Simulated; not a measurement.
## V_Sn (−1) in a 72-atom cell of SnO2 (P4_2/mnm)

How does the lattice of SnO2 (P4_2/mnm) respond to V_Sn at charge −1, and which states lie at the filling edge? The model is a cell of 72 host atoms with 1 Sn taken out.

Main program and level: unnamed code; plane-wave PAW DFT, PBEsol; relaxation and single points of a defect supercell at fixed charge in a uniform background.

## (1) The starting structure

The cell holds 71 atoms: 23 Sn and 48 O. Cell: a = 9.537 Å, b = 9.538 Å, c = 9.634 Å, α = 90.0°, β = 90.0°, γ = 90.0°. It derives from SnO2 (space group P4_2/mnm). Nearest the centre at fractional (0.500, 0.500, 0.667): O18 at 2.07 Å, O68 at 2.07 Å, O47 at 2.07 Å, O28 at 2.07 Å, O53 at 2.07 Å, O34 at 2.07 Å, Sn62 at 3.21 Å, Sn56 at 3.21 Å. The cell carries charge −1.

The host's dielectric constants go in as inputs: (4.60, 4.60, 4.91) for the electrons alone, (13.48, 13.48, 10.41) with the ions, from a response run on this crystal (DFPT, PBEsol) at that run's own cell.

The cell's shortest repeat is 9.5 Å.

Spin is on, and the cell's moment is fixed at 3 μB.

## (2) Relaxation, PBEsol

Each atom starts 0.05 Å or so off its site in a random direction: a symmetric start keeps its symmetry, and would miss off-centre moves and Jahn–Teller distortions. Forces are taken at one point at (¼, ¼, ¼). The cell holds 1 electron more than the neutral one, with a uniform background that keeps it neutral on the whole. The moment is locked at 3 μB to get this spin state; other moments, where tried, are runs of their own.

qm1_M3.relax/input.yaml reads:

```yaml
crystal:
  lattice:
    - [9.53658641, 0.0, 0.0]
    - [0.0, 9.53787139, 0.0]
    - [0.0, 0.0, 9.63413874]
  atoms:
    - { symbol: Sn, position: [0.25, 0.25, 0.16666667] }
    - { symbol: Sn, position: [0.0, 0.0, 0.0] }
    - { symbol: O, position: [0.1531256, 0.15317046, 0.0] }
    - { symbol: O, position: [0.4031256, 0.09682954, 0.16666667] }
    - { symbol: O, position: [0.0968744, 0.40317046, 0.16666667] }
    - { symbol: O, position: [0.3468744, 0.34682954, 0.0] }
    - { symbol: Sn, position: [0.25, 0.25, 0.5] }
    - { symbol: Sn, position: [0.0, 0.0, 0.33333333] }
    - { symbol: O, position: [0.1531256, 0.15317046, 0.33333333] }
    - { symbol: O, position: [0.4031256, 0.09682954, 0.5] }
    - { symbol: O, position: [0.0968744, 0.40317046, 0.5] }
    - { symbol: O, position: [0.3468744, 0.34682954, 0.33333333] }
    - { symbol: Sn, position: [0.25, 0.25, 0.83333333] }
    - { symbol: Sn, position: [0.0, 0.0, 0.66666667] }
    - { symbol: O, position: [0.1531256, 0.15317046, 0.66666667] }
    - { symbol: O, position: [0.4031256, 0.09682954, 0.83333333] }
    - { symbol: O, position: [0.0968744, 0.40317046, 0.83333333] }
    - { symbol: O, position: [0.3468744, 0.34682954, 0.66666667] }
    - { symbol: Sn, position: [0.25, 0.75, 0.16666667] }
    - { symbol: Sn, position: [0.0, 0.5, 0.0] }
    - { symbol: O, position: [0.1531256, 0.65317046, 0.0] }
    - { symbol: O, position: [0.4031256, 0.59682954, 0.16666667] }
    - { symbol: O, position: [0.0968744, 0.90317046, 0.16666667] }
    - { symbol: O, position: [0.3468744, 0.84682954, 0.0] }
    - { symbol: Sn, position: [0.25, 0.75, 0.5] }
    - { symbol: Sn, position: [0.0, 0.5, 0.33333333] }
    - { symbol: O, position: [0.1531256, 0.65317046, 0.33333333] }
    - { symbol: O, position: [0.4031256, 0.59682954, 0.5] }
    - { symbol: O, position: [0.0968744, 0.90317046, 0.5] }
    - { symbol: O, position: [0.3468744, 0.84682954, 0.33333333] }
    - { symbol: Sn, position: [0.25, 0.75, 0.83333333] }
    - { symbol: Sn, position: [0.0, 0.5, 0.66666667] }
    - { symbol: O, position: [0.1531256, 0.65317046, 0.66666667] }
    - { symbol: O, position: [0.4031256, 0.59682954, 0.83333333] }
    - { symbol: O, position: [0.0968744, 0.90317046, 0.83333333] }
    - { symbol: O, position: [0.3468744, 0.84682954, 0.66666667] }
    - { symbol: Sn, position: [0.75, 0.25, 0.16666667] }
    - { symbol: Sn, position: [0.5, 0.0, 0.0] }
    - { symbol: O, position: [0.6531256, 0.15317046, 0.0] }
    - { symbol: O, position: [0.9031256, 0.09682954, 0.16666667] }
    - { symbol: O, position: [0.5968744, 0.40317046, 0.16666667] }
    - { symbol: O, position: [0.8468744, 0.34682954, 0.0] }
    - { symbol: Sn, position: [0.75, 0.25, 0.5] }
    - { symbol: Sn, position: [0.5, 0.0, 0.33333333] }
    - { symbol: O, position: [0.6531256, 0.15317046, 0.33333333] }
    - { symbol: O, position: [0.9031256, 0.09682954, 0.5] }
    - { symbol: O, position: [0.5968744, 0.40317046, 0.5] }
    - { symbol: O, position: [0.8468744, 0.34682954, 0.33333333] }
    - { symbol: Sn, position: [0.75, 0.25, 0.83333333] }
    - { symbol: Sn, position: [0.5, 0.0, 0.66666667] }
    - { symbol: O, position: [0.6531256, 0.15317046, 0.66666667] }
    - { symbol: O, position: [0.9031256, 0.09682954, 0.83333333] }
    - { symbol: O, position: [0.5968744, 0.40317046, 0.83333333] }
    - { symbol: O, position: [0.8468744, 0.34682954, 0.66666667] }
    - { symbol: Sn, position: [0.75, 0.75, 0.16666667] }
    - { symbol: Sn, position: [0.5, 0.5, 0.0] }
    - { symbol: O, position: [0.6531256, 0.65317046, 0.0] }
    - { symbol: O, position: [0.9031256, 0.59682954, 0.16666667] }
    - { symbol: O, position: [0.5968744, 0.90317046, 0.16666667] }
    - { symbol: O, position: [0.8468744, 0.84682954, 0.0] }
    - { symbol: Sn, position: [0.75, 0.75, 0.5] }
    - { symbol: Sn, position: [0.5, 0.5, 0.33333333] }
    - { symbol: O, position: [0.6531256, 0.65317046, 0.33333333] }
    - { symbol: O, position: [0.9031256, 0.59682954, 0.5] }
    - { symbol: O, position: [0.5968744, 0.90317046, 0.5] }
    - { symbol: O, position: [0.8468744, 0.84682954, 0.33333333] }
    - { symbol: Sn, position: [0.75, 0.75, 0.83333333] }
    - { symbol: O, position: [0.6531256, 0.65317046, 0.66666667] }
    - { symbol: O, position: [0.9031256, 0.59682954, 0.83333333] }
    - { symbol: O, position: [0.5968744, 0.90317046, 0.83333333] }
    - { symbol: O, position: [0.8468744, 0.84682954, 0.66666667] }
  host:
    repeats: [2, 2, 3]
    atoms:
      - { symbol: Sn, position: [0.5, 0.5, 0.5] }
      - { symbol: Sn, position: [0.0, 0.0, 0.0] }
      - { symbol: O, position: [0.3062512, 0.30634092, 0.0] }
      - { symbol: O, position: [0.8062512, 0.19365908, 0.5] }
      - { symbol: O, position: [0.1937488, 0.80634092, 0.5] }
      - { symbol: O, position: [0.6937488, 0.69365908, 0.0] }
total_charge: -1
basis:
  ecutwfc: 420
  xc_grid: 2
hamiltonian:
  xc: pbesol
  pseudopotentials: { kind: paw, paw: { folder: soft_1 }, xc_functional: pbe }
kpoints:
  mp_grid: { grid: [1, 1, 1], shift: [0.25, 0.25, 0.25] }
magnetization:
  spin_polarized: true
  initial_magnetization: 3
  spin_locking: { lock_magnetization: hard }
scf:
  occupations: { method: fixed }
  max_iter: 80
output:
  forces: true
  charged_corrections:
    epsilon: [4.6, 4.6, 4.91]
    static_epsilon: [13.48, 13.48, 10.41]
    defect_position: [0.5, 0.5, 0.666667]
relax:
  f_tol: 0.02
  max_steps: 80
  random_displacement: { amplitude: 0.05, seed: 5454 }
checkpoint:
  write: "../qm1_M3.relax.run"
  compress: false
  write_wavefunctions: true
  write_every: 100000
```

Started as:

```sh
$ dft run input.yaml --threads 4 --pin off --max-ram 15073MiB --backend cpu --events-out ev --progress --plain --runs-dir out
```

Numbers of over 12 decimals in the logs are rounded to 6 here.

What it wrote:

```text
[... repeated set-up lines and file paths are left out, and long positions are rounded to six places ...]
Engine: dft, aarch64-unknown-linux-gnu
Pseudopotentials: kind: paw
Pseudopotential: Sn, paw, valence charge 14, recommended cutoff 420 eV (normal), soft_1/Sn.paw
Pseudopotential: O, paw, valence charge 6, recommended cutoff 420 eV (normal), soft_1/O.paw
Functional definition: PBEsol
  exchange = pbesol_x
  correlation = pbesol_c
Crystal: 71 atoms, lattice volume = 876.309 Å³
Basis set: ecut = 420 eV, 17113 PW (Γ), exchange–correlation on 128×128×144 points (8 copies of the dense FFT grid, shifted against one another)
Bands: 378, of which v1, the nominal top of the filled ones, is band 306 counted from 1 (305 counted from 0)
Symmetry: 1 space group operations
k-points: 1
Non-local potential: Sn, projectors of the file, l = 0: 2, l = 1: 2, l = 2: 2, l = 3: 1
Non-local potential: O, projectors of the file, l = 0: 2, l = 1: 2, l = 2: 1
PAW form: soft (Blöchl's): semilocal exchange-correlation on the pseudo side does not see the compensation charge
PAW frozen core: Sn, regenerated for the run's functional, and the local potential with it (the file was generated under x = pbe(κ = 0.804, μ = 0.219515), c = pbe(β = 0.066725))
PAW frozen core: O, regenerated for the run's functional, and the local potential with it (the file was generated under x = pbe(κ = 0.804, μ = 0.219515), c = pbe(β = 0.066725))
PAW one-centre angular grid: Sn, 590 points (default); XC on 64 Gauss nodes
PAW one-centre angular grid: O, 110 points (default); XC on 64 Gauss nodes
Initial density: superposition of atomic densities (chi_scale 0.1, normalization cell, long waves kept (reshape's long-wave potential 0.45 eV rms))
Starting moments: Σ|m| = 3 μB on 71 of 71 sites
Initial wavefunctions: pseudopotential atomic-orbital guess
Functional: x = pbesol(κ = 0.804, μ = 0.123457), c = pbesol(β = 0.046)
SCF iter   1: F=—  HF=-163752.161213 eV  |F-HF|=—  |Δ(HF+E_count)|=         —  Δρ=4.33e-2 (↑3.23e-2 ↓4.33e-2)  dr2=3.80e1  dr2_m=1.73e0  M=3.000 μB ∫|m|=3.175 μB  β_m=0.30  ethr=3.10e-3  ⟨swp⟩=4.0  Hψ=2446  notcnv=0  defer=136
preconditioner: auto → Resta (q_TF=auto, 2.569 Å⁻¹)  ε∞=3.5  [insulator: Δε(μ)=0.078 eV  Ē_g=19.479 eV  n_scr=250 (ndim 8)  ℏωp=31.0 eV  f_vac=0.004  ε∞_Penn≈3.5]
spin=Collinear: Resta preconditioning applied to the charge; magnetization (m = ρ↑ − ρ↓) channel mixes plain (no charge-response kernel on spin).
SCF iter   2: F=—  HF=-163748.308640 eV  |F-HF|=—  |Δ(HF+E_count)|=    3.85e0  Δρ=3.62e-2 (↑2.35e-2 ↓3.62e-2)  dr2=2.32e1  dr2_m=1.68e0  M=3.000 μB ∫|m|=3.161 μB  β_m=0.38  ethr=3.10e-3  ⟨swp⟩=2.0  Hψ=892  notcnv=0  defer=138
SCF iter   3: F=—  HF=-163748.640706 eV  |F-HF|=—  |Δ(HF+E_count)|=   3.32e-1  Δρ=3.93e-2 (↑1.74e-2 ↓3.93e-2)  dr2=2.72e1  dr2_m=2.04e0  M=3.000 μB ∫|m|=3.236 μB  β_m=0.34  ethr=3.10e-3  ⟨swp⟩=2.5  Hψ=1119  notcnv=0  defer=138
[...]
SCF iter   7: F=—  HF=-163746.053909 eV  |F-HF|=—  |Δ(HF+E_count)|=   1.88e-1  Δρ=1.19e-2 (↑2.28e-3 ↓1.19e-2)  dr2=2.06e0  dr2_m=2.58e-1  M=3.000 μB ∫|m|=3.223 μB  β_m=0.27  ethr=9.38e-4  ⟨swp⟩=2.0  Hψ=628  notcnv=0  defer=139
SCF iter   8: F=—  HF=-163746.092812 eV  |F-HF|=—  |Δ(HF+E_count)|=   3.89e-2  Δρ=1.33e-2 (↑1.70e-3 ↓1.33e-2)  dr2=2.30e0  dr2_m=3.25e-1  M=3.000 μB ∫|m|=3.239 μB  β_m=0.19  ethr=3.37e-4  ⟨swp⟩=2.0  Hψ=742  notcnv=0  defer=139
SCF iter   9: F=—  HF=-163746.043445 eV  |F-HF|=—  |Δ(HF+E_count)|=   4.94e-2  Δρ=9.71e-3 (↑1.13e-3 ↓9.71e-3)  dr2=1.09e0  dr2_m=1.80e-1  M=3.000 μB ∫|m|=3.254 μB  β_m=0.27  ethr=3.37e-4  ⟨swp⟩=1.5  Hψ=621  notcnv=0  defer=138
SCF iter  10: F=—  HF=-163746.026734 eV  |F-HF|=—  |Δ(HF+E_count)|=   1.67e-2  Δρ=6.51e-3 (↑7.72e-4 ↓6.51e-3)  dr2=4.59e-1  dr2_m=8.19e-2  M=3.000 μB ∫|m|=3.258 μB  β_m=0.50  ethr=1.79e-4  ⟨swp⟩=1.0  Hψ=718  notcnv=0  defer=137
[...]
SCF iter  71: F=—  HF=-163746.029514 eV  |F-HF|=—  |Δ(HF+E_count)|=   1.42e-4  Δρ=4.37e-4 (↑2.10e-5 ↓4.37e-4)  dr2=1.68e-3  dr2_m=3.93e-4  M=3.000 μB ∫|m|=3.254 μB  β_m=0.90  ethr=2.68e-8  ⟨swp⟩=2.0  Hψ=941  notcnv=0  defer=141
SCF iter  72: F=—  HF=-163746.029688 eV  |F-HF|=—  |Δ(HF+E_count)|=   1.74e-4  Δρ=9.13e-4 (↑6.30e-5 ↓9.13e-4)  dr2=5.22e-3  dr2_m=1.66e-3  M=3.000 μB ∫|m|=3.248 μB  β_m=0.30  ethr=2.68e-8  ⟨swp⟩=2.5  Hψ=1068  notcnv=0  defer=141  recentre
SCF iter  73: F=—  HF=-163746.029635 eV  |F-HF|=—  |Δ(HF+E_count)|=   5.26e-5  Δρ=6.64e-4 (↑3.15e-5 ↓6.64e-4)  dr2=3.19e-3  dr2_m=9.00e-4  M=3.000 μB ∫|m|=3.250 μB  β_m=0.93  ethr=2.68e-8  ⟨swp⟩=2.0  Hψ=1020  notcnv=0  defer=141
SCF iter  74: F=—  HF=-163746.029672 eV  |F-HF|=—  |Δ(HF+E_count)|=   3.62e-5  Δρ=8.78e-4 (↑6.66e-5 ↓8.78e-4)  dr2=4.81e-3  dr2_m=1.53e-3  M=3.000 μB ∫|m|=3.249 μB  β_m=0.21  ethr=2.68e-8  ⟨swp⟩=2.0  Hψ=1072  notcnv=0  defer=141
SCF iter  75: F=—  HF=-163746.029593 eV  |F-HF|=—  |Δ(HF+E_count)|=   7.84e-5  Δρ=4.91e-4 (↑2.78e-5 ↓4.91e-4)  dr2=1.37e-3  dr2_m=5.12e-4  M=3.000 μB ∫|m|=3.250 μB  β_m=0.73  ethr=2.68e-8  ⟨swp⟩=2.0  Hψ=1072  notcnv=0  defer=141
SCF iter  76: F=—  HF=-163746.029918 eV  |F-HF|=—  |Δ(HF+E_count)|=   3.25e-4  Δρ=1.14e-3 (↑6.14e-5 ↓1.14e-3)  dr2=8.59e-3  dr2_m=2.63e-3  M=3.000 μB ∫|m|=3.244 μB  β_m=0.14  ethr=2.68e-8  ⟨swp⟩=2.5  Hψ=1109  notcnv=0  defer=141  recentre
SCF iter  77: F=—  HF=-163746.029662 eV  |F-HF|=—  |Δ(HF+E_count)|=   2.56e-4  Δρ=4.70e-4 (↑3.51e-5 ↓4.70e-4)  dr2=1.09e-3  dr2_m=4.78e-4  M=3.000 μB ∫|m|=3.248 μB  β_m=0.92  ethr=2.68e-8  ⟨swp⟩=2.5  Hψ=1072  notcnv=0  defer=141
SCF iter  78: F=—  HF=-163746.029641 eV  |F-HF|=—  |Δ(HF+E_count)|=   2.16e-5  Δρ=1.10e-3 (↑5.30e-5 ↓1.10e-3)  dr2=9.84e-3  dr2_m=2.39e-3  M=3.000 μB ∫|m|=3.249 μB  β_m=0.57  ethr=2.68e-8  ⟨swp⟩=1.0  Hψ=2145  notcnv=0  recentre
SCF iter  79: F=—  HF=-163746.029488 eV  |F-HF|=—  |Δ(HF+E_count)|=   1.52e-4  Δρ=4.20e-4 (↑2.16e-5 ↓4.20e-4)  dr2=1.12e-3  dr2_m=3.67e-4  M=3.000 μB ∫|m|=3.254 μB  β_m=0.94  ethr=2.68e-8  ⟨swp⟩=1.0  Hψ=1806  notcnv=0
SCF iter  80: F=—  HF=-163746.029632 eV  |F-HF|=—  |Δ(HF+E_count)|=   1.43e-4  Δρ=8.89e-4 (↑5.69e-5 ↓8.89e-4)  dr2=5.69e-3  dr2_m=1.56e-3  M=3.000 μB ∫|m|=3.250 μB  β_m=0.97  ethr=2.68e-8  ⟨swp⟩=1.0  Hψ=1699  notcnv=0  recentre
Error: did not converge after 80 iterations: dr2 = 5.69e-3 (threshold 1.00e-5), under the density mixer `msr1`, which `scf.mixing.algorithm: auto` chose by the deck's other keys (a typed `msr1` with `scf.mixing.negative_modes: turned` turns such directions [...]
```

Elapsed: 3.2 min, on 4 threads of Arm Neoverse V2, shared host; peak memory 2.9 GiB.

Residual by cycle:

cycle, log10 residual and a bar from the least value:
```
        1        1.6 ##############################
        8        0.4 #######################
       15       -0.9 ################
       23       -1.5 ############
       30       -2.3 ########
       37       -3.7 
       44       -3.5 #
       51       -2.7 ######
       58       -2.8 #####
       66       -2.5 ######
       73       -2.5 #######
       80       -2.2 ########
```

The run stopped without converging, so none of its numbers is a property of the system.

After 80 cycles the residual stands at 0.0057, against 0.0016 at cycle 41 and a least value of 1.6e-4. The cap of 80 cycles in the input ended the loop.

The program's message: “Error: did not converge after 80 iterations: dr2 = 5.69e-3 (threshold 1.00e-5), under the density mixer `msr1`, which `scf.mixing.algorithm: auto` chose by the deck's other keys (a typed `msr1` with ` …”

[end of part 1 of 3]

[Logs are printed without paths, hosts, clocks, repeated set-up lines and the standing remarks that a program may print on its own settings, such as how far it seeks lower states.]

[Hosts, paths, dates, database ids (printed as entryN), source tags and the programs' standing remarks are cut or masked in the printed files.]

[A defect's name tells the site on which it was built; relaxed atoms can leave that site.]

[For some hosts the program warned that the k-mesh of the response run may be too coarse for force constants and the static dielectric constant; such warnings are not shown here.]
